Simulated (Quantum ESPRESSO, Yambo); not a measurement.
# Excitons of PbI2 (P-3m1) on ever denser meshes, part 2 of 4

Aim: the absorption spectrum of PbI2 (P-3m1) with electron-hole interaction, and what each part of the kernel does.

Quantum ESPRESSO 7.5 and Yambo 5.3.0; PBE and many-body steps on it, plane waves. Known limits of the many-body steps: not at the basis limit; no spin-orbit coupling; coarse k mesh; bindings not settled in the k mesh.

So far. Step 4 (Screening and self-energy, 3×3×2 mesh, 220 bands …): The gap on the mesh goes from 2.22 eV to 3.05 eV, a correction of +0.83 eV. Step 5 (Empty states on the mesh, 3×3×2 mesh, 65 bands): On this mesh the gap is 2.224 eV.

## (7) Excitons

Light makes an electron and a hole together. The Bethe-Salpeter equation adds their screened attraction and their exchange, in a window of bands around the gap.

This step: Bethe-Salpeter equation on PBE with a scissors shift, plane waves, norm-conserving pseudopotentials.

File bse3.in:

```
optics
bss
bse
em1s
dipoles
rim_cut
RandQpts= 1000000
RandGvec= 1 RL
Chimod= "HARTREE"
BSKmod= "SEX"
BSEmod= "resonant"
BSSmod= "d"
BSENGexx= 20 Ry
BSENGBlk= 4 Ry
% BSEQptR
 1 | 1 |
%
% BSEBands
 31 | 39 |
%
% BEnRange
 0 | 5 | eV
%
% BDmRange
 0.1 | 0.1 | eV
%
BEnSteps= 101
% BLongDir
 1 | 0 | 0 |
%
% BndsRnXs
 23 | 65 |
%
NGsBlkXs= 4 Ry
% LongDrXs
 1 | 1 | 1 |
%
% KfnQP_E
 0.828 | 1.0 | 1.0 |
%
WRbsWF
FFTGvecs= 34 Ry
```

Run with:

```bash
OMP_NUM_THREADS=1 mpirun -n 4 yambo -F bse3.in -J bse3 -C bse3 > bse3.log
```

The log of the run:

```text
 Yambo, version 5.3.0

 [02] CORE Variables Setup
 =========================

  [... cell, symmetries and grids as in the set-up ...]

  [02.05] Energies & Occupations
  ==============================

  [X] === General ===
  [X] Electronic Temperature                        :  0.000000  0.000000 [eV K]
  [X] Bosonic    Temperature                        :  0.000000  0.000000 [eV K]
  [X] Finite Temperature mode                       : no
  [X] El. density                                   :  0.57432E+24 [cm-3]
  [X] Fermi Level                                   :  6.513593 [eV]

  [X] === Gaps and Widths ===
  [X] Conduction Band Min                           :  2.224238 [eV]
  [X] Valence Band Max                              :  0.000000 [eV]
  [X] Filled Bands                                  :   36
  [X] Empty Bands                                   :   37   65
  [X] Direct Gap                                    :  2.224238 [eV]
  [X] Direct Gap localized at k                     :  2
  [X] Indirect Gap                                  :  2.224238 [eV]
  [X] Indirect Gap between kpts                     :  2  2
  [X] Last valence band width                       :  0.712468 [eV]
  [X] 1st conduction band width                     :  2.091030 [eV]

 [03] Transferred momenta grid and indexing
 ==========================================

 [BZ sampling] Q-grid is User defined and/or read from the database

 IBZ Q-points                                      :   6
 BZ  Q-points                                      :  18

 K/Q-points units:
 rlu = crystal or reduced units; cc = cartesian coordinates; iku = interal k-units

 Q [1]          [rlu]:  0.000000  0.000000  0.000000
 Q [2]          [rlu]:  0.000000  0.000000 -0.500000
 Q [3]          [rlu]:  0.30842E-17  0.33333       0.0000
 Q [4]          [rlu]:  0.30842E-17  0.33333     -0.50000
 Q [5]          [rlu]:  0.333333  0.333333  0.000000
 Q [6]          [rlu]:  0.333333  0.333333 -0.500000

  [03.01] X + BSE indexes
  =======================

   [03.01.01] Sigma indexes
   ========================

 [04] Coloumb potential Random Integration (RIM)
 ===============================================

  [04.01] RIM initialization
  ==========================

  * Diagonal components only detected *

  8 x (sBL volume)        :  0.130312 [a.u.]
  sBZ random points       :  1000000
  Points outside the sBZ  :   7994252
  RL volume               :  0.293202 [a.u.]
  Integrated volume       :  0.293413 [a.u.]

  [04.02] RIM integrals
  =====================

  Gamma point sphere radius             :  0.091963 [a.u.]
  Points outside the sphere             :   799529
  [Int_sBZ(q=0) 1/q^2]*(Vol_sBZ)^(-1/3) =:  7.706549
                                 should be <:  7.795600

  Summary of Coulomb integrals for non-metallic bands |Q|[au] RIM/Bare

  Q [1] 0.100000E-4 0.988577 * Q [2] 0.238277 1.019281
  Q [3] 0.280958 1.076476 * Q [4] 0.368393 1.046958
  Q [5] 0.486633 1.027045 * Q [6] 0.541837 1.021640

 [05] External/Internal QP corrections
 =====================================

 [QP_apply] Action to be applied: USER defined scissor

  [05.01]  QP corrections report
  ==============================

  [K+QP] === General ===
  [K+QP] Electronic Temperature                     :  0.000000  0.000000 [eV K]
  [K+QP] Bosonic    Temperature                     :  0.000000  0.000000 [eV K]
  [K+QP] Finite Temperature mode                    : no
  [K+QP] El. density                                :  0.57432E+24 [cm-3]
  [K+QP] Fermi Level                                :  0.000000 [eV]

  [K+QP] === Gaps and Widths ===
  [K+QP] Conduction Band Min                        :  3.052238 [eV]
  [K+QP] Valence Band Max                           :  0.000000 [eV]
  [K+QP] Filled Bands                               :   36
  [K+QP] Empty Bands                                :   37   65
  [K+QP] Direct Gap                                 :  3.052238 [eV]
  [K+QP] Direct Gap localized at k                  :  2
[...]

 [11] Game Over & Game summary
```

Hardware: 4 MPI ranks of Arm Neoverse V2, shared host.

Numbers from this step:

```
transitions in the window                                      : 324
direct gap of the transition levels                            : 3.052 eV
lowest state                                                   : 2.652 eV
first strong exciton (over a fiftieth of the strongest listed) : 3.278 eV
binding of the lowest state below the direct gap               : 0.4002 eV
Coulomb term of one mesh cell                                  : 0.5131 eV
```

The binding is 0.78 times the screened Coulomb term of one mesh cell (0.51 eV), so it is not shown settled.

The lowest state lies at 2.652 eV, 0.400 eV under the direct gap.

Lines within 3 meV are set at the lowest of them, and the highest group, which the list may cut short, is left out. Lines of the exciton spectrum (strongest = 100):

```
position (eV)  lines merged  strength, relative
        2.652             1                 0.0
        3.278             2                  91
        3.512             2                  34
        3.577             1                 0.0
        3.590             2                 2.0
        3.608             2                 0.4
        3.646             1                 0.0
        3.668             3                 0.2
        3.792             2                 100
        3.848             2                 2.6
        3.856             2                 0.3
        3.921             1                 0.0
        3.935             2                  23
```

Field along x; broadening 0.1 eV; transition window only. Limits: finite bands, cutoff and mesh; no spin-orbit coupling; coarse k mesh; exciton not shown settled in the k mesh. ε₂ against photon energy; read off at these points:

| photon energy (eV) | BSE | no electron-hole interaction |
| --- | --- | --- |
| 0.00 | 0.0736 | 0.0474 |
| 0.15 | 0.0799 | 0.0506 |
| 0.25 | 0.0846 | 0.0530 |
| 0.40 | 0.0925 | 0.0568 |
| 0.55 | 0.102 | 0.0612 |
| 0.70 | 0.112 | 0.0660 |
| 0.80 | 0.120 | 0.0695 |
| 0.95 | 0.134 | 0.0754 |
| 1.10 | 0.150 | 0.0821 |
| 1.20 | 0.162 | 0.0871 |
| 1.35 | 0.184 | 0.0955 |
| 1.50 | 0.211 | 0.105 |
| 1.60 | 0.233 | 0.113 |
| 1.75 | 0.272 | 0.125 |
| 1.90 | 0.323 | 0.140 |
| 2.05 | 0.391 | 0.159 |
| 2.15 | 0.449 | 0.173 |
| 2.30 | 0.566 | 0.198 |
| 2.45 | 0.739 | 0.230 |
| 2.55 | 0.907 | 0.256 |
| 2.70 | 1.31 | 0.306 |
| 2.85 | 2.09 | 0.372 |
| 2.95 | 3.16 | 0.432 |
| 3.10 | 7.69 | 0.556 |
| 3.25 | 26.9 | 0.756 |
| 3.30 | 28.6 | 0.852 |
| 3.40 | 17.5 | 1.12 |
| 3.50 | 18.3 | 1.60 |
| 3.65 | 16.7 | 3.55 |
| 3.80 | 34.8 | 10.3 |
| 3.90 | 22.6 | 8.96 |
| 4.05 | 11.0 | 10.4 |
| 4.20 | 15.5 | 12.4 |
| 4.25 | 18.2 | 14.8 |
| 4.30 | 16.9 | 15.8 |
| 4.45 | 7.65 | 25.5 |
| 4.60 | 5.59 | 12.5 |
| 4.75 | 5.47 | 16.8 |
| 4.85 | 3.73 | 20.9 |
| 5.00 | 3.75 | 14.2 |

## (8) Triplet (no exchange term)

bse4.in, as its differences from bse3.in of step 7:

```diff
@@ -12,3 +12,3 @@
 BSSmod= "d"
-BSENGexx= 20 Ry
+BSENGexx= 1 RL
 BSENGBlk= 4 Ry
```

Run with:

```bash
OMP_NUM_THREADS=1 mpirun -n 4 yambo -F bse4.in -J bse4,bse3_W -C bse4 > bse4.log
```

The log of the run:

```text
 Yambo, version 5.3.0

 [02] CORE Variables Setup
 =========================

  [... cell, symmetries and grids as in the set-up ...]

  [02.05] Energies & Occupations
  ==============================

  [X] === General ===
  [X] Electronic Temperature                        :  0.000000  0.000000 [eV K]
  [X] Bosonic    Temperature                        :  0.000000  0.000000 [eV K]
  [X] Finite Temperature mode                       : no
  [X] El. density                                   :  0.57432E+24 [cm-3]
  [X] Fermi Level                                   :  6.513593 [eV]

  [X] === Gaps and Widths ===
  [X] Conduction Band Min                           :  2.224238 [eV]
  [X] Valence Band Max                              :  0.000000 [eV]
  [X] Filled Bands                                  :   36
  [X] Empty Bands                                   :   37   65
  [X] Direct Gap                                    :  2.224238 [eV]
  [X] Direct Gap localized at k                     :  2
  [X] Indirect Gap                                  :  2.224238 [eV]
  [X] Indirect Gap between kpts                     :  2  2
  [X] Last valence band width                       :  0.712468 [eV]
  [X] 1st conduction band width                     :  2.091030 [eV]

 [03] Transferred momenta grid and indexing
 ==========================================

 IBZ Q-points                                      :   6
 BZ  Q-points                                      :  18

 K/Q-points units:
 rlu = crystal or reduced units; cc = cartesian coordinates; iku = interal k-units

 Q [1]          [rlu]:  0.000000  0.000000  0.000000
 Q [2]          [rlu]:  0.000000  0.000000 -0.500000
 Q [3]          [rlu]:  0.30842E-17  0.33333       0.0000
[...]

 [11] Game Over & Game summary
[key lines of the parts left out:]
```

The lowest triplet lies at 2.564 eV; without spin-orbit coupling triplets are dark, so no spectrum is read.

## (9) Empty states on the mesh, 3×3×4 mesh, 65 bands

This step: Quantum ESPRESSO 7.5; DFT, PBE, plane waves, norm-conserving pseudopotentials.

File pw.in:

```
&control
  calculation = 'nscf'
  prefix = 'x'
  outdir = 'o'
  pseudo_dir = 'pseudo'
/
&system
  ibrav = 0
  nat = 3
  ntyp = 2
  ecutwfc = 76.0
  nbnd = 65
  force_symmorphic = .true.
/
&electrons
  conv_thr = 1e-9
  electron_maxstep = 80
  diago_full_acc = .true.
  diago_thr_init = 5e-6
/
ATOMIC_SPECIES
  Pb 207.2 Pb.upf
  I 126.9 I.upf
CELL_PARAMETERS angstrom
  4.5550000000 0.0000000000 0.0000000000
  -2.2775000000 3.9447457142 0.0000000000
  0.0000000000 0.0000000000 6.9770000000
ATOMIC_POSITIONS crystal
  Pb 0.0000000000 0.0000000000 0.0000000000
  I 0.3333333333 0.6666666667 0.2650000000
  I 0.6666666667 0.3333333333 0.7350000000
K_POINTS automatic
  3 3 4 0 0 0
```

Run with:

```bash
OMP_NUM_THREADS=1 mpirun -n 4 pw.x -nk 4 -in pw.in > pw.out
```

The log of the run:

```text
[banner, memory and clock lines left out]
Program PWSCF v.7.5 starts

     Atomic positions and unit cell read from directory:
     o/x.save/

     Message from routine setup:
     using ibrav=0 with symmetry is DISCOURAGED, use correct ibrav instead

     G-vector sticks info

     bravais-lattice index     =            0
     lattice parameter (alat)  =       8.6077  a.u.
     unit-cell volume          =     846.0046 (a.u.)^3
     number of atoms/cell      =            3
     number of atomic types    =            2
     number of electrons       =        72.00
[...]
-168.0785-168.0785-132.5120-114.9380-114.9379-114.9362-114.9362-114.9362
[...]
27.1993

          k = 0.0000 0.0000-0.3264 (  9468 PWs)   bands (ev):

  -168.0786-168.0785-132.5121-114.9381-114.9380-114.9363-114.9363-114.9362
[...]
17.2421  17.6161  17.6161  18.2668  19.5462  19.5462  19.8521  22.2929
    22.3784  26.2410  26.4463  26.4463  26.8982  26.8983  27.1775  27.2980
    27.2980

          k = 0.0000 0.3849 0.0000 (  9457 PWs)   bands (ev):

     [... further k-points ...]

     highest occupied, lowest unoccupied level (ev):     6.5136    8.7378

     XML data file, pseudopotentials, collected wavefunctions
```

Run time: 12 s. Hardware: 4 MPI ranks; peak memory 0.51 GiB.

Numbers from this step:

- gap: 2.224 eV
- k of the valence top: 0, 0, -0.5
- k of the conduction bottom: 0, 0, -0.5
- least direct gap: 2.224 eV
- k points computed: 10
- lowest point of the top converged band, above the valence top: 18.56 eV

On this mesh the gap is 2.224 eV.

## (10) Conversion and set-up

This step: Yambo 5.3.0; conversion and set-up on PBE, plane waves, norm-conserving pseudopotentials.

Run with:

```bash
(cd o/x.save; p2y > p2y.log; mv SAVE ../..); yambo > setup.log
```

The log of the run:

```text
 Yambo, version 5.3.0

 [02] CORE Variables Setup
 =========================

  [02.01] Unit cells
  ==================

  Cell kind             :  HCP
  Atoms in the cell     :  Pb  I
  number of Pb atoms    :  1
  number of I  atoms    :  2

  List of atomic masses
  Mass of Pb    :  207.2000
  Mass of I     :  126.9000

  List of atomic coordinates    : [cc]
  Pb1       :  0.000000  0.000000  0.000000  order 1
  I1       : -0.43039E-09   4.9697       3.4939      order 2
  I2       :  4.303851  2.484830  9.690695  order 3

[...]
IBZ Q-points                                      :  10
 BZ  Q-points                                      :   36

 K/Q-points units:
 rlu = crystal or reduced units; cc = cartesian coordinates; iku = interal k-units

 Q [ 1]         [rlu]:  0.000000  0.000000  0.000000
 Q [ 2]         [rlu]:  0.000000  0.000000  0.250000
 Q [ 3]         [rlu]:  0.000000  0.000000 -0.500000
[...]
Q [ 8]         [rlu]:  0.333333  0.333333  0.250000
 Q [ 9]         [rlu]:  0.333333  0.333333 -0.500000
 Q [10]         [rlu]:  0.30842E-17  0.33333     -0.25000

  [03.01] X indexes
  =================

   [03.01.01] Sigma indexes
   ========================

 [06] Game Over & Game summary
```

Hardware: 1 MPI rank.

(Continued in part 3 of 4.)

[Paths, hosts, dates, memory and timing lines, banners, echoed tables and standing remarks are left out of the program output.]

[Logs are printed without paths, hosts, clocks, repeated set-up lines and the standing remarks that a program may print on its own settings, such as how far it seeks lower states.]

[Runs of the session that timed out or met a known fault of the program may be left out.]

[Hosts, paths, dates, database ids (printed as entryN), source tags and the programs' standing remarks are cut or masked in the printed files.]
